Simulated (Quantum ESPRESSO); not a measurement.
# Band extrema and thermoelectric coefficients of CeO2, part 2 of 6

Aim: where do the bands of CeO2 have their extrema, how heavy are electrons and holes, and what Seebeck coefficient follows?

Quantum ESPRESSO 7.5; DFT PBE, scalar-relativistic, plane waves, SSSP efficiency pseudopotentials.

So far, gap on the ground-state mesh (eV): step 2 (a first look on a coarse mesh) 2.07.

### 3. Relaxing the structure

Gaps and masses hang on the geometry, which is therefore relaxed at this level first.

Input file relax.in:

```
&CONTROL
  calculation   = 'vc-relax'
  prefix        = 'x'
  outdir        = './tmp'
  pseudo_dir    = './pseudo'
  tprnfor       = .true.
  tstress       = .true.
  forc_conv_thr = 2.0d-05
  etot_conv_thr = 1.0d-07
  nstep         = 40
/
&SYSTEM
  ibrav       = 0
  nat         = 3
  ntyp        = 2
  ecutwfc     = 60.0
  ecutrho     = 480.0
  occupations = 'fixed'
  nbnd        = 14
/
&ELECTRONS
  conv_thr         = 1.0d-11
  mixing_beta      = 0.7
  electron_maxstep = 100
/
&IONS
/
&CELL
  press_conv_thr = 0.1
/
ATOMIC_SPECIES
 Ce    140.1160  Ce.upf
 O      15.9990  O.upf
CELL_PARAMETERS angstrom
     0.000000000    2.703650000    2.703650000
     2.703650000    0.000000000    2.703650000
     2.703650000    2.703650000    0.000000000
ATOMIC_POSITIONS crystal
 Ce     0.000000000   0.000000000   0.000000000
 O      0.250000000   0.250000000   0.250000000
 O      0.750000000   0.750000000   0.750000000
K_POINTS automatic
 8 8 8 0 0 0
```

Command:

```console
OMP_NUM_THREADS=1 mpirun -n 4 pw.x -nk 4 -in relax.in > relax.out
```

The program printed:

```text
[banner, memory and clock lines left out]
Program PWSCF v.7.5

     file Ce.upf: wavefunction(s)  6S 0P 5D 0D 4F 0F renormalized
     file O.upf: wavefunction(s)  2P renormalized
     Message from routine setup:
     using ibrav=0 with symmetry is DISCOURAGED, use correct ibrav instead

     G-vector sticks info

     bravais-lattice index     =            0
     lattice parameter (alat)  =       7.2254  a.u.
     unit-cell volume          =     266.7338 (a.u.)^3
     number of atoms/cell      =            3
     number of atomic types    =            2
     number of electrons       =        24.00
     number of Kohn-Sham states=           14
     kinetic-energy cutoff     =      60.0000  Ry
     charge density cutoff     =     480.0000  Ry
     scf convergence threshold =      1.0E-11
     mixing beta               =       0.7000
     number of iterations used =            8  plain     mixing
     energy convergence thresh.=      1.0E-07
     force convergence thresh. =      2.0E-05
     press convergence thresh. =      1.0E-01
     Exchange-correlation= SLA  PW   PBX  PBC
                           (   1   4   3   4   0   0   0)
     nstep                     =           40

     celldm(1)=   7.225441  celldm(2)=   0.000000  celldm(3)=   0.000000
     celldm(4)=   0.000000  celldm(5)=   0.000000  celldm(6)=   0.000000

     crystal axes: (cart. coord. in units of alat)
               a(1) = (   0.000000   0.707107   0.707107 )
               a(2) = (   0.707107   0.000000   0.707107 )
               a(3) = (   0.707107   0.707107   0.000000 )

     reciprocal axes: (cart. coord. in units 2 pi/alat)
               b(1) = ( -0.707107  0.707107  0.707107 )
               b(2) = (  0.707107 -0.707107  0.707107 )
               b(3) = (  0.707107  0.707107 -0.707107 )

     PseudoPot. # 1 for Ce read from file:
     ./pseudo/Ce.upf
     Pseudo is Projector augmented-wave + core cor, Zval = 12.0
     Shape of augmentation charge: BESSEL
     Using radial grid of 1102 points,  8 beta functions with:
                l(1) =   0
                l(2) =   0
                l(3) =   1
                l(4) =   1
                l(5) =   2
                l(6) =   2
                l(7) =   3
                l(8) =   3
     Q(r) pseudized with 0 coefficients

     PseudoPot. # 2 for O  read from file:
     ./pseudo/O.upf
     Pseudo is Projector augmented-wave + core cor, Zval =  6.0
     Shape of augmentation charge: BESSEL
     Using radial grid of 1095 points,  4 beta functions with:
                l(1) =   0
                l(2) =   0
                l(3) =   1
                l(4) =   1
     Q(r) pseudized with 0 coefficients

     atomic species   valence    mass     pseudopotential
     Ce               12.00   140.11600     Ce( 1.00)
     O                 6.00    15.99900     O ( 1.00)

     48 Sym. Ops., with inversion, found

   Cartesian axes

     site n.     atom                  positions (alat units)
         1        Ce     tau(   1) = (   0.0000000   0.0000000   0.0000000  )
         2        O      tau(   2) = (   0.3535534   0.3535534   0.3535534  )
         3        O      tau(   3) = (   1.0606602   1.0606602   1.0606602  )

     number of k points=    29
                       cart. coord. in units 2pi/alat
        k(    1) = (   0.0000000   0.0000000   0.0000000), wk =   0.0039062
        k(    2) = (   0.0883883   0.0883883  -0.0883883), wk =   0.0312500
        k(    3) = (   0.1767767   0.1767767  -0.1767767), wk =   0.0312500
        k(    4) = (   0.2651650   0.2651650  -0.2651650), wk =   0.0312500
        k(    5) = (  -0.3535534  -0.3535534   0.3535534), wk =   0.0156250
        k(    6) = (   0.1767767   0.0000000   0.0000000), wk =   0.0234375
        k(    7) = (   0.2651650   0.0883883  -0.0883883), wk =   0.0937500
        k(    8) = (   0.3535534   0.1767767  -0.1767767), wk =   0.0937500
        k(    9) = (  -0.2651650  -0.4419417   0.4419417), wk =   0.0937500
        k(   10) = (  -0.1767767  -0.3535534   0.3535534), wk =   0.0937500
        k(   11) = (  -0.0883883  -0.2651650   0.2651650), wk =   0.0937500
        k(   12) = (   0.0000000  -0.1767767   0.1767767), wk =   0.0468750
        k(   13) = (   0.3535534   0.0000000   0.0000000), wk =   0.0234375
        k(   14) = (   0.4419417   0.0883883  -0.0883883), wk =   0.0937500
        k(   15) = (  -0.1767767  -0.5303301   0.5303301), wk =   0.0937500
        k(   16) = (  -0.0883883  -0.4419417   0.4419417), wk =   0.0937500
[...]
Dense  grid:    47447 G-vectors     FFT dimensions: (  54,  54,  54)

     Smooth grid:    16625 G-vectors     FFT dimensions: (  36,  36,  36)

     Initial potential from superposition of free atoms

     starting charge      23.9930, renormalised to      24.0000
     Starting wfcs are   40 randomized atomic wfcs
     Checking if some PAW data can be deallocated...

     per-process dynamical memory:    59.9 Mb

     Self-consistent Calculation

     iteration #  1     ecut=    60.00 Ry     beta= 0.70
     Davidson diagonalization with overlap
     ethr =  1.00E-02,  avg # of iterations =  1.0

     total energy              =    -564.94459852 Ry
     estimated scf accuracy    <       1.51401334 Ry

     iteration #  2     ecut=    60.00 Ry     beta= 0.70
     Davidson diagonalization with overlap
     ethr =  6.31E-03,  avg # of iterations =  7.3

     total energy              =    -558.72409471 Ry
     estimated scf accuracy    <      83.60852696 Ry

     iteration #  3     ecut=    60.00 Ry     beta= 0.70
     Davidson diagonalization with overlap
     ethr =  6.31E-03,  avg # of iterations =  8.7

     total energy              =    -565.78225091 Ry
     estimated scf accuracy    <       0.53826155 Ry

     iteration #  4     ecut=    60.00 Ry     beta= 0.70
     Davidson diagonalization with overlap
     ethr =  2.24E-03,  avg # of iterations =  3.6

     total energy              =    -565.85265947 Ry
     estimated scf accuracy    <       0.31284262 Ry

     iteration #  5     ecut=    60.00 Ry     beta= 0.70
     Davidson diagonalization with overlap
     ethr =  1.30E-03,  avg # of iterations =  1.9

     total energy              =    -565.84834563 Ry
     estimated scf accuracy    <       0.19062234 Ry

     iteration #  6     ecut=    60.00 Ry     beta= 0.70
     Davidson diagonalization with overlap
     ethr =  7.94E-04,  avg # of iterations =  1.6

     total energy              =    -565.81910881 Ry
     estimated scf accuracy    <       0.15627728 Ry

     iteration #  7     ecut=    60.00 Ry     beta= 0.70
     Davidson diagonalization with overlap
[...]
l(3) =   1
                l(4) =   1
     Q(r) pseudized with 0 coefficients

     atomic species   valence    mass     pseudopotential
     Ce               12.00   140.11600     Ce( 1.00)
     O                 6.00    15.99900     O ( 1.00)

     48 Sym. Ops., with inversion, found

   Cartesian axes

     site n.     atom                  positions (alat units)
         1        Ce     tau(   1) = (   0.0000000   0.0000000  -0.0000000  )
         2        O      tau(   2) = (   0.3575823   0.3575823   0.3575823  )
         3        O      tau(   3) = (   1.0727469   1.0727469   1.0727469  )

     number of k points=    29
                       cart. coord. in units 2pi/alat
[...]
k(   22) = (   0.3495699   0.1747849  -0.0000000), wk =   0.0937500
        k(   23) = (  -0.2621774  -0.4369623   0.6117473), wk =   0.1875000
        k(   24) = (  -0.1747849  -0.3495699   0.5243548), wk =   0.0937500
        k(   25) = (  -0.1747849  -0.5243548   0.6991397), wk =   0.0937500
        k(   26) = (  -0.0873925  -0.4369623   0.6117473), wk =   0.1875000
        k(   27) = (   0.0000000  -0.3495699   0.5243548), wk =   0.0937500
        k(   28) = (  -0.6991397   0.1747849   0.0000000), wk =   0.0468750
        k(   29) = (  -0.6991397   0.3495699   0.0000000), wk =   0.0234375

     Dense  grid:    48869 G-vectors     FFT dimensions: (  54,  54,  54)

     Smooth grid:    17261 G-vectors     FFT dimensions: (  40,  40,  40)

     Initial potential from superposition of free atoms

     starting charge      23.9930, renormalised to      24.0000
     Starting wfcs are   40 randomized atomic wfcs
     Checking if some PAW data can be deallocated...

     per-process dynamical memory:    61.9 Mb

     Self-consistent Calculation

[...]
c_bands:  1 eigenvalues not converged
[...]
negative rho (up, down):  9.271E-06 0.000E+00

[...]
total energy              =    -565.84056998 Ry
[...]
iteration # 86     ecut=    60.00 Ry     beta= 0.70
     Davidson diagonalization with overlap
     ethr =  2.98E-13,  avg # of iterations =  1.0

     total energy              =    -565.84056998 Ry
     estimated scf accuracy    <          1.8E-09 Ry

     iteration # 87     ecut=    60.00 Ry     beta= 0.70
     Davidson diagonalization with overlap
     ethr =  2.98E-13,  avg # of iterations =  6.8

     total energy              =    -565.84056998 Ry
     estimated scf accuracy    <          3.0E-11 Ry

     iteration # 88     ecut=    60.00 Ry     beta= 0.70
     Davidson diagonalization with overlap
     ethr =  1.24E-13,  avg # of iterations =  6.3

     total energy              =    -565.84056998 Ry
     estimated scf accuracy    <          1.5E-09 Ry

     iteration # 89     ecut=    60.00 Ry     beta= 0.70
     Davidson diagonalization with overlap
     ethr =  1.24E-13,  avg # of iterations =  6.8

     total energy              =    -565.84056998 Ry
     estimated scf accuracy    <          1.6E-11 Ry

     iteration # 90     ecut=    60.00 Ry     beta= 0.70
     Davidson diagonalization with overlap
     ethr =  1.00E-13,  avg # of iterations =  1.3

     total energy              =    -565.84056998 Ry
     estimated scf accuracy    <          7.7E-12 Ry

     iteration # 91     ecut=    60.00 Ry     beta= 0.70
     Davidson diagonalization with overlap
     ethr =  1.00E-13,  avg # of iterations =  1.4

     total energy              =    -565.84056998 Ry
     estimated scf accuracy    <          2.5E-12 Ry

     iteration # 92     ecut=    60.00 Ry     beta= 0.70
     Davidson diagonalization with overlap
     ethr =  1.00E-13,  avg # of iterations =  1.0

     total energy              =    -565.84056998 Ry
     estimated scf accuracy    <          2.1E-12 Ry

     iteration # 93     ecut=    60.00 Ry     beta= 0.70
     Davidson diagonalization with overlap
     ethr =  1.00E-13,  avg # of iterations =  1.2

     End of self-consistent calculation

          k = 0.0000 0.0000 0.0000 (  2109 PWs)   bands (ev):

[...]
k = 0.1748 0.1748-0.1748 (  2160 PWs)   bands (ev):

[...]
k = 0.2622 0.2622-0.2622 (  2162 PWs)   bands (ev):

[...]
k = 0.1748 0.0000-0.0000 (  2149 PWs)   bands (ev):

[...]
k = 0.2622 0.0874-0.0874 (  2158 PWs)   bands (ev):

[...]
k = 0.3496 0.1748-0.1748 (  2150 PWs)   bands (ev):

[...]
k = 0.3496 0.0000-0.0000 (  2181 PWs)   bands (ev):

[...]
k = 0.4370 0.0874-0.0874 (  2155 PWs)   bands (ev):

[...]
k =-0.0000-0.3496 0.3496 (  2151 PWs)   bands (ev):

[...]
k = 0.5244-0.0000-0.0000 (  2156 PWs)   bands (ev):

[...]
k =-0.0874-0.6117 0.6117 (  2169 PWs)   bands (ev):

[...]
k =-0.0000-0.5244 0.5244 (  2171 PWs)   bands (ev):

[...]
k =-0.6991-0.0000 0.0000 (  2200 PWs)   bands (ev):

[...]
k = 0.3496 0.1748-0.0000 (  2168 PWs)   bands (ev):

   -21.8921  -7.3358  -5.8874  -4.4297  -3.8235  -2.5060   7.6709   7.6739
[...]
k =-0.2622-0.4370 0.6117 (  2169 PWs)   bands (ev):

   -21.8395  -7.5454  -6.4836  -4.5155  -3.3821  -2.2813   7.8928   8.0618
[...]
k =-0.1748-0.3496 0.5244 (  2174 PWs)   bands (ev):

   -21.8175  -7.5976  -6.7305  -4.5537  -3.2102  -2.2023   8.0077   8.0934
[...]
k =-0.1748-0.5244 0.6991 (  2170 PWs)   bands (ev):

   -21.8180  -7.7701  -6.2853  -4.6576  -3.7495  -1.8335   7.3726   8.4323
     8.5703   9.4295   9.8398  10.2212  12.4077  12.5100

          k =-0.0874-0.4370 0.6117 (  2179 PWs)   bands (ev):

   -21.7959  -7.6301  -6.9049  -4.6909  -3.1084  -2.0557   7.5173   8.4347
     8.9450   9.5049   9.7094  10.1213  12.3880  12.4749

          k = 0.0000-0.3496 0.5244 (  2186 PWs)   bands (ev):

   -21.8049  -7.3665  -7.1649  -4.6256  -2.6346  -2.5673   7.9142   8.1571
     8.7289   9.3582   9.5787  10.3113  12.3829  12.5066

          k =-0.6991 0.1748 0.0000 (  2170 PWs)   bands (ev):

   -21.7869  -7.9265  -6.4280  -4.7542  -3.7395  -1.5611   7.0128   8.8957
     9.3076   9.6210   9.7530   9.8791  12.4130  12.4462

          k =-0.6991 0.3496 0.0000 (  2180 PWs)   bands (ev):

   -21.7868  -7.3417  -7.3417  -4.7659  -2.4910  -2.4910   7.6268   8.2370
     9.4323   9.4323   9.7911   9.8484  12.3823  12.4884

     highest occupied, lowest unoccupied level (ev):    10.4602   12.3163

!    total energy              =    -565.84056998 Ry
     total all-electron energy =      -783.534355 Ry
     estimated scf accuracy    <          8.2E-14 Ry

     The total energy is the sum of the following terms:
     one-electron contribution =     -12.42911349 Ry
     hartree contribution      =      24.86931212 Ry
     xc contribution           =     -28.73618744 Ry
     ewald contribution        =    -125.76476722 Ry
     one-center paw contrib.   =    -423.77981396 Ry

     convergence has been achieved in  93 iterations

     Forces acting on atoms (cartesian axes, Ry/au):

     atom    1 type  1   force =    -0.00000000   -0.00000000    0.00000000
     atom    2 type  2   force =     0.00000000    0.00000000    0.00000000
     atom    3 type  2   force =    -0.00000000    0.00000000    0.00000000

     Total force =     0.000000     Total SCF correction =     0.000000

     Computing stress (Cartesian axis) and pressure

          total   stress  (Ry/bohr**3)                   (kbar)     P=       -0.26
  -0.00000178  -0.00000000   0.00000000           -0.26       -0.00        0.00
  -0.00000000  -0.00000178   0.00000000           -0.00       -0.26        0.00
   0.00000000   0.00000000  -0.00000178            0.00        0.00       -0.26

     XML data file, charge density, pseudopotentials, collected wavefunctions
```

Elapsed: 5.4 min, on 4 MPI ranks of Arm Neoverse V1, shared host; peak memory 0.21 GiB; 21 min of CPU time.

Step by step:

```csv
step,energy less that of the first step (eV),largest force (eV/Å),volume (Å³)
1,0.0000,0.0000,39.53
2,-0.0262,0.0000,40.82
3,-0.0263,0.0000,40.89
4,-0.0263,0.0000,40.89
5,-0.0288,0.0000,40.89
```

```csv
"conventional cell, symmetrised",before,after,change
a (Å),5.407,5.469,+1.1 %
b (Å),5.407,5.469,+1.1 %
c (Å),5.407,5.469,+1.1 %
volume (Å³/atom),13.18,13.63,+3.5 %
```

Final coordinates:

```xyz
3
Lattice="0.0000 2.7345 2.7345 2.7345 0.0000 2.7345 2.7345 2.7345 0.0000" Properties=species:S:1:pos:R:3 pbc="T T T"
Ce    0.0000    0.0000    0.0000
O     1.3672    1.3672    1.3672
O     4.1017    4.1017    4.1017
```

Numbers from this step:

```yaml
free_energy: -7698.6532 eV
energy_per_atom: -2566.2177 eV
volume_per_atom: 13.63 Å³
pressure: -0.02600 GPa
gap_on_the_ground_state_mesh: 1.856 eV
```

The cell grew by 3.5 % in volume.

(Part 2 of 6 ends here.)

[Launcher and loader lines and one remark on files are left out of these logs.]

[Logs are printed without paths, hosts, clocks, repeated set-up lines and the standing remarks that a program may print on its own settings, such as how far it seeks lower states.]

[Hosts, paths, dates, database ids (printed as entryN), source tags and the programs' standing remarks are cut or masked in the printed files.]
